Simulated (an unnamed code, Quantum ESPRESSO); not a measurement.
# NaHO (R3m): zone-centre phonons

Which modes does NaHO (R3m) have at the zone centre?

Method: DFT LDA, scalar-relativistic, plane waves, GBRV ultrasoft pseudopotentials, in Quantum ESPRESSO 7.5.

## (1) Set-up

The structure is trigonal, space group R3m (No. 160). Conventional cell: a = 3.811 Å, b = 3.811 Å, c = 7.622 Å, α = 90.00°, β = 90.00°, γ = 120.00°. Na has 3 H at 2.26 Å and 6 O at 2.44 to 2.65 Å nearest. H has 1 O at 0.97 Å and 3 Na at 2.26 Å nearest. O has 1 H at 0.97 Å and 6 Na at 2.44 to 2.65 Å nearest. Farther neighbours and most contacts between anions are not listed.

## (2) A probe with smearing

Before anything dear is run, a loose run with smearing shows whether this is a metal and how far the cell is from rest.

probe.in reads:

```
&control
   calculation = 'scf'
   prefix = 'x'
   outdir = './tmp'
   pseudo_dir = './pseudo'
   tprnfor = .true.
   tstress = .true.
   verbosity = 'high'
/
&system
   ibrav = 0
   nat = 3
   ntyp = 3
   ecutwfc = 45.0
   ecutrho = 270.0
   occupations = 'smearing'
   smearing = 'gaussian'
   degauss = 0.01
/
&electrons
   conv_thr = 1.0d-07
   mixing_beta = 0.7
   electron_maxstep = 100
/
ATOMIC_SPECIES
 Na     22.9898  Na.upf
 H       1.0080  H.upf
 O      15.9990  O.upf
CELL_PARAMETERS angstrom
     1.905653380    1.100229490    2.540512330
    -1.905653380    1.100229490    2.540512330
     0.000000000   -2.200458990    2.540512330
ATOMIC_POSITIONS crystal
 Na     0.014030000   0.014030000   0.014030000
 H      0.613306000   0.613306000   0.613306000
 O      0.485869000   0.485869000   0.485869000
K_POINTS automatic
 6 6 6 0 0 0
```

On the command line:

```bash
> OMP_NUM_THREADS=1 mpirun -n 4 pw.x -nk 4 -in probe.in > probe.out
```

The log of the run:

```text
[banners, grids, parts of the stress and lines that vanish by symmetry left out]
Program PWSCF v.7.5
     Message from routine setup:
     using ibrav=0 with symmetry is DISCOURAGED, use correct ibrav instead
[...]
kinetic-energy cutoff     =      45.0000  Ry
     charge density cutoff     =     270.0000  Ry
     scf convergence threshold =      1.0E-07
[...]
Exchange-correlation= SLA  PZ   NOGX NOGC
                           (   1   1   0   0   0   0   0)
[...]
6 Sym. Ops. (no inversion) found
[...]
(     0          1          0      )
                  (     0          0          1      )
[...]
(  0.0000000  1.0000000  0.0000000 )
                  (  0.0000000  0.0000000  1.0000000 )
[...]
(     0          0          1      )
                  (     1          0          0      )
[...]
(     0          1          0      )
                  (     1          0          0      )
[...]
( -0.8660254 -0.5000000 -0.0000000 )
                  ( -0.0000000 -0.0000000  1.0000000 )
[...]
number of k points=    32  Gaussian smearing, width (Ry)=  0.0100
[...]
End of self-consistent calculation
[...]
the Fermi energy is     3.0561 ev
!    total energy              =    -128.69944359 Ry
[...]
convergence has been achieved in   7 iterations
[...]
atom    1 type  1   force =    -0.00000000    0.00000000    0.00400481
     atom    2 type  2   force =     0.00000000   -0.00000000    0.02936662
     atom    3 type  3   force =     0.00000000    0.00000000   -0.03337143
[...]
Total force =     0.044633     Total SCF correction =     0.000069
[...]
total   stress  (Ry/bohr**3)                   (kbar)     P=      -37.17
[...]
XML data file, charge density, pseudopotentials, collected wavefunctions

   JOB DONE.
```

Wall time 2.2 s (4 MPI ranks of Arm Neoverse V2, shared host); 8.4 s of CPU time.

Numbers from this step:

```yaml
volume_per_atom: 10.65 Å³
pressure: -3.716 GPa
gap_on_the_k_mesh: 3.077 eV
```

A gap of 3.1 eV opens on this mesh, so the crystal is taken as an insulator; the start stands at -3.7 GPa.

## (3) Relaxing the cell and atoms

Frequencies change by per cents with a per cent of volume, so the structure is first brought to rest at this level of theory.

relax.in, as its differences from probe.in of step 2:

```diff
@@ -1,3 +1,3 @@
 &control
-   calculation = 'scf'
+   calculation = 'vc-relax'
    prefix = 'x'
@@ -7,3 +7,5 @@
    tstress = .true.
-   verbosity = 'high'
+   forc_conv_thr = 2.0d-05
+   etot_conv_thr = 1.0d-07
+   nstep = 40
 /
@@ -15,10 +17,14 @@
    ecutrho = 270.0
-   occupations = 'smearing'
-   smearing = 'gaussian'
-   degauss = 0.01
+   occupations = 'fixed'
+   nbnd = 10
 /
 &electrons
-   conv_thr = 1.0d-07
+   conv_thr = 1.0d-11
    mixing_beta = 0.7
    electron_maxstep = 100
+/
+&ions
+/
+&cell
+   press_conv_thr = 0.1
 /
```

On the command line:

```bash
> OMP_NUM_THREADS=1 mpirun -n 4 pw.x -nk 4 -in relax.in > relax.out
```

The log of the run:

```text
[banners, grids, parts of the stress and lines that vanish by symmetry left out]
[banner, memory and clock lines left out]
Program PWSCF v.7.5

[...]
kinetic-energy cutoff     =      45.0000  Ry
     charge density cutoff     =     270.0000  Ry
     scf convergence threshold =      1.0E-11
[...]
energy convergence thresh.=      1.0E-07
     force convergence thresh. =      2.0E-05
     press convergence thresh. =      1.0E-01
     Exchange-correlation= SLA  PZ   NOGX NOGC
                           (   1   1   0   0   0   0   0)
[...]
6 Sym. Ops. (no inversion) found
[...]
number of k points=    32
[...]
End of self-consistent calculation
[...]
highest occupied, lowest unoccupied level (ev):     1.2063    4.2842
!    total energy              =    -128.69944363 Ry
[...]
convergence has been achieved in  11 iterations
[...]
atom    1 type  1   force =     0.00000000    0.00000000    0.00403862
     atom    2 type  2   force =    -0.00000000   -0.00000000    0.02938975
     atom    3 type  3   force =    -0.00000000    0.00000000   -0.03342836
     Total force =     0.044694     Total SCF correction =     0.000006
[...]
total   stress  (Ry/bohr**3)                   (kbar)     P=      -37.53
[...]
number of bfgs steps    =   0
[...]
CELL_PARAMETERS (angstrom)
[...]
ATOMIC_POSITIONS (crystal)
Na               0.0143104084        0.0143104084        0.0143104084
H                0.6153465839        0.6153465839        0.6153465839
O                0.4835480077        0.4835480077        0.4835480077
[...]
New effective cutoffs (rho, wfc):  274.20   45.79
[...]
End of self-consistent calculation
[...]
highest occupied, lowest unoccupied level (ev):     1.3593    4.4058
!    total energy              =    -128.70081037 Ry
[...]
convergence has been achieved in   8 iterations
[...]
atom    1 type  1   force =     0.00000000    0.00000000    0.00302076
     atom    2 type  2   force =    -0.00000000   -0.00000000   -0.02979779
     atom    3 type  3   force =    -0.00000000    0.00000000    0.02677703
     Total force =     0.040175     Total SCF correction =     0.000001
[...]
total   stress  (Ry/bohr**3)                   (kbar)     P=      -56.33
[...]
number of bfgs steps    =   1
[...]
CELL_PARAMETERS (angstrom)
[...]
ATOMIC_POSITIONS (crystal)
Na               0.0147566372        0.0147566372        0.0147566372
[...]
New effective cutoffs (rho, wfc):  282.41   47.17
[...]
End of self-consistent calculation
[...]
highest occupied, lowest unoccupied level (ev):     1.6546    4.8800
!    total energy              =    -128.70344475 Ry
[...]
convergence has been achieved in   7 iterations
[...]
atom    1 type  1   force =    -0.00000000    0.00000000    0.00146690
     atom    2 type  2   force =     0.00000000   -0.00000000   -0.01563594
     atom    3 type  3   force =    -0.00000000    0.00000000    0.01416905
     Total force =     0.021152     Total SCF correction =     0.000004
[...]
total   stress  (Ry/bohr**3)                   (kbar)     P=      -36.75
[...]
number of bfgs steps    =   2
[...]
CELL_PARAMETERS (angstrom)
[...]
ATOMIC_POSITIONS (crystal)
[...]
New effective cutoffs (rho, wfc):  295.49   49.36
[...]
Total force =     0.003625     Total SCF correction =     0.000001
[...]
total   stress  (Ry/bohr**3)                   (kbar)     P=       -1.24
[...]
number of bfgs steps    =  15
[...]
highest occupied, lowest unoccupied level (ev):     2.2758    5.8197
!    total energy              =    -128.70534618 Ry
[...]
convergence has been achieved in   6 iterations
[...]
Total force =     0.002826     Total SCF correction =     0.000004
[...]
total   stress  (Ry/bohr**3)                   (kbar)     P=       -0.96
[...]
number of bfgs steps    =  16
[...]
highest occupied, lowest unoccupied level (ev):     2.2771    5.8238
!    total energy              =    -128.70534755 Ry
[...]
convergence has been achieved in   6 iterations
[...]
Total force =     0.001561     Total SCF correction =     0.000002
[...]
total   stress  (Ry/bohr**3)                   (kbar)     P=       -0.53
[...]
number of bfgs steps    =  17
[...]
New effective cutoffs (rho, wfc):  303.53   50.99
[...]
highest occupied, lowest unoccupied level (ev):     2.2765    5.8252
!    total energy              =    -128.70534819 Ry
[...]
convergence has been achieved in   6 iterations
[...]
atom    2 type  2   force =    -0.00000000   -0.00000000   -0.00010877
     atom    3 type  3   force =     0.00000000    0.00000000    0.00008440
     Total force =     0.000140     Total SCF correction =     0.000000
[...]
total   stress  (Ry/bohr**3)                   (kbar)     P=       -0.04
[...]
number of bfgs steps    =  18
[...]
CELL_PARAMETERS (angstrom)
[...]
ATOMIC_POSITIONS (crystal)
[...]
New effective cutoffs (rho, wfc):  303.53   50.99
[...]
End of self-consistent calculation
[...]
highest occupied, lowest unoccupied level (ev):     2.2759    5.8245
!    total energy              =    -128.70534822 Ry
[...]
convergence has been achieved in   6 iterations
[...]
atom    1 type  1   force =    -0.00000000    0.00000000    0.00000473
     atom    2 type  2   force =    -0.00000000    0.00000000    0.00000251
     atom    3 type  3   force =    -0.00000000   -0.00000000   -0.00000724
     Total force =     0.000009     Total SCF correction =     0.000000
[...]
total   stress  (Ry/bohr**3)                   (kbar)     P=        0.00
[...]
bfgs converged in  20 scf cycles and  19 bfgs steps
[...]
End of BFGS Geometry Optimization
     Final enthalpy           =    -128.7053482150 Ry
     File ./tmp/x.bfgs deleted, as requested
[...]
CELL_PARAMETERS (angstrom)
[...]
ATOMIC_POSITIONS (crystal)
[...]
H                0.6201341858        0.6201341858        0.6201341858
O                0.4824270759        0.4824270759        0.4824270759
[...]
Final scf calculation at the relaxed structure.
[...]
kinetic-energy cutoff     =      45.0000  Ry
     charge density cutoff     =     270.0000  Ry
     scf convergence threshold =      5.4E-13
[...]
press convergence thresh. =      1.0E-01
     Exchange-correlation= SLA  PZ   NOGX NOGC
                           (   1   1   0   0   0   0   0)
[...]
6 Sym. Ops. (no inversion) found
[...]
number of k points=    32
[...]
End of self-consistent calculation
[...]
highest occupied, lowest unoccupied level (ev):     2.2761    5.8245
!    total energy              =    -128.70504124 Ry
[...]
convergence has been achieved in  12 iterations
[...]
atom    1 type  1   force =    -0.00000000   -0.00000000   -0.00002841
     atom    2 type  2   force =     0.00000000    0.00000000    0.00005446
     atom    3 type  3   force =    -0.00000000   -0.00000000   -0.00002605
     Total force =     0.000067     Total SCF correction =     0.000000
[...]
total   stress  (Ry/bohr**3)                   (kbar)     P=        0.69
[...]
XML data file, charge density, pseudopotentials, collected wavefunctions
```

Run time: 25 s. Hardware: 4 MPI ranks; 1.7 min of CPU time.

Step by step:

| step | energy less that of the first step (eV) | largest force (eV/Å) | pressure (GPa) | volume (Å³) |
| --- | --- | --- | --- | --- |
| 1 | 0.0000 | 0.8595 | -3.75 | 31.96 |
| 2 | -0.0186 | 0.7661 | -5.63 | 31.35 |
| 3 | -0.0544 | 0.4020 | -3.67 | 30.02 |
| 4 | -0.0760 | 0.0430 | -0.09 | 28.07 |
| 5 | -0.0765 | 0.0707 | 0.03 | 28.04 |
| 6 | -0.0771 | 0.0937 | 0.08 | 28.01 |
| 7 | -0.0778 | 0.1043 | 0.10 | 27.98 |
| 8 | -0.0787 | 0.1016 | 0.12 | 27.92 |
| 9 | -0.0796 | 0.0799 | 0.10 | 27.84 |
| 10 | -0.0800 | 0.0387 | 0.04 | 27.76 |
| 11 | -0.0800 | 0.0232 | 0.01 | 27.76 |
| 12 | -0.0800 | 0.0222 | -0.03 | 27.76 |
| 13 | -0.0801 | 0.0375 | -0.06 | 27.75 |
| 14 | -0.0801 | 0.0534 | -0.09 | 27.74 |
| 15 | -0.0802 | 0.0660 | -0.12 | 27.73 |
| 16 | -0.0803 | 0.0695 | -0.12 | 27.70 |
| 17 | -0.0803 | 0.0519 | -0.10 | 27.68 |
| 18 | -0.0803 | 0.0287 | -0.05 | 27.68 |
| 19 | -0.0803 | 0.0028 | 0.00 | 27.68 |
| 20 | -0.0803 | 0.0002 | 0.00 | 27.68 |
| 21 | -0.0762 | 0.0014 | 0.07 | 27.68 |

```csv
"conventional cell, symmetrised",before,after,change
a (Å),3.811,3.661,-4.0 %
b (Å),3.811,3.661,-4.0 %
c (Å),7.622,7.155,-6.1 %
volume (Å³/atom),10.65,9.23,-13.4 %
```

The atoms that moved most (Å, as changes of fractional coordinates times the final cell):

```
atom     dx     dy      dz  length
  H2  0.000  0.000   0.049   0.049
  O3  0.000  0.000  -0.025   0.025
 Na1  0.000  0.000  -0.024   0.024
```

The relaxed structure:

```cif
data_structure
_symmetry_space_group_name_H-M 'P 1'
_symmetry_Int_Tables_number 1
_cell_length_a 3.1867
_cell_length_b 3.1867
_cell_length_c 3.1867
_cell_angle_alpha 70.110
_cell_angle_beta 70.110
_cell_angle_gamma 70.110
_cell_volume 27.68
loop_
_atom_site_label
_atom_site_type_symbol
_atom_site_fract_x
_atom_site_fract_y
_atom_site_fract_z
_atom_site_occupancy
Na1 Na 0.01064 0.01064 0.01064 1
H2 H 0.62013 0.62013 0.62013 1
O3 O 0.48243 0.48243 0.48243 1
```

The last row of the table of steps is pw.x's closing run on a basis chosen anew for the final cell, so its energy can jump.

Numbers from this step:

| Property | Result |
| --- | --- |
| volume per atom | 9.226 Å³ |
| pressure | 0.06967 GPa |
| gap on the k-mesh | 3.548 eV |

The volume changes by -13.4 % from the cell with which this run began.

## (4) Ground state

The response is built on this ground state, so it is converged far tighter than an energy would need. With a gap, occupations are fixed, which also allows the response to an electric field.

scf.in reads:

```
&control
   calculation = 'scf'
   prefix = 'x'
   outdir = './tmp'
   pseudo_dir = './pseudo'
   tprnfor = .true.
   tstress = .true.
/
&system
   ibrav = 0
   nat = 3
   ntyp = 3
   ecutwfc = 45.0
   ecutrho = 270.0
   occupations = 'fixed'
   nbnd = 10
/
&electrons
   conv_thr = 1.0d-12
   mixing_beta = 0.7
   electron_maxstep = 100
/
ATOMIC_SPECIES
 Na     22.9898  Na.upf
 H       1.0080  H.upf
 O      15.9990  O.upf
CELL_PARAMETERS angstrom
     1.830321928    1.056736856    2.384989848
    -1.830321928    1.056736856    2.384989848
     0.000000000   -2.113473718    2.384989845
ATOMIC_POSITIONS crystal
 Na     0.010643738   0.010643738   0.010643738
 H      0.620134186   0.620134186   0.620134186
 O      0.482427076   0.482427076   0.482427076
K_POINTS automatic
 6 6 6 0 0 0
```

On the command line:

```bash
> OMP_NUM_THREADS=1 mpirun -n 4 pw.x -nk 4 -in scf.in > scf.out
```

The log of the run:

```text
[banners, grids, parts of the stress and lines that vanish by symmetry left out]
[banner, memory and clock lines left out]
Program PWSCF v.7.5

[...]
kinetic-energy cutoff     =      45.0000  Ry
     charge density cutoff     =     270.0000  Ry
     scf convergence threshold =      1.0E-12
[...]
Exchange-correlation= SLA  PZ   NOGX NOGC
                           (   1   1   0   0   0   0   0)
[...]
6 Sym. Ops. (no inversion) found
[...]
number of k points=    32
[...]
End of self-consistent calculation
[...]
highest occupied, lowest unoccupied level (ev):     2.2761    5.8245
!    total energy              =    -128.70504124 Ry
[...]
convergence has been achieved in  11 iterations
[...]
atom    1 type  1   force =     0.00000000    0.00000000   -0.00002830
     atom    2 type  2   force =    -0.00000000   -0.00000000    0.00005447
     atom    3 type  3   force =    -0.00000000    0.00000000   -0.00002617
     Total force =     0.000067     Total SCF correction =     0.000002
[...]
total   stress  (Ry/bohr**3)                   (kbar)     P=        0.70
[...]
XML data file, charge density, pseudopotentials, collected wavefunctions
```

It took 2 s on 4 MPI ranks.

The cell stands at 0.070 GPa, close enough for phonons.

(Part 1 of 3 ends here.)

[Host names and launcher messages were left out of these logs when they were recorded.]

[Logs are printed without paths, hosts, clocks, repeated set-up lines and the standing remarks that a program may print on its own settings, such as how far it seeks lower states.]

[Hosts, paths, dates, database ids (printed as entryN), source tags and the programs' standing remarks are cut or masked in the printed files.]
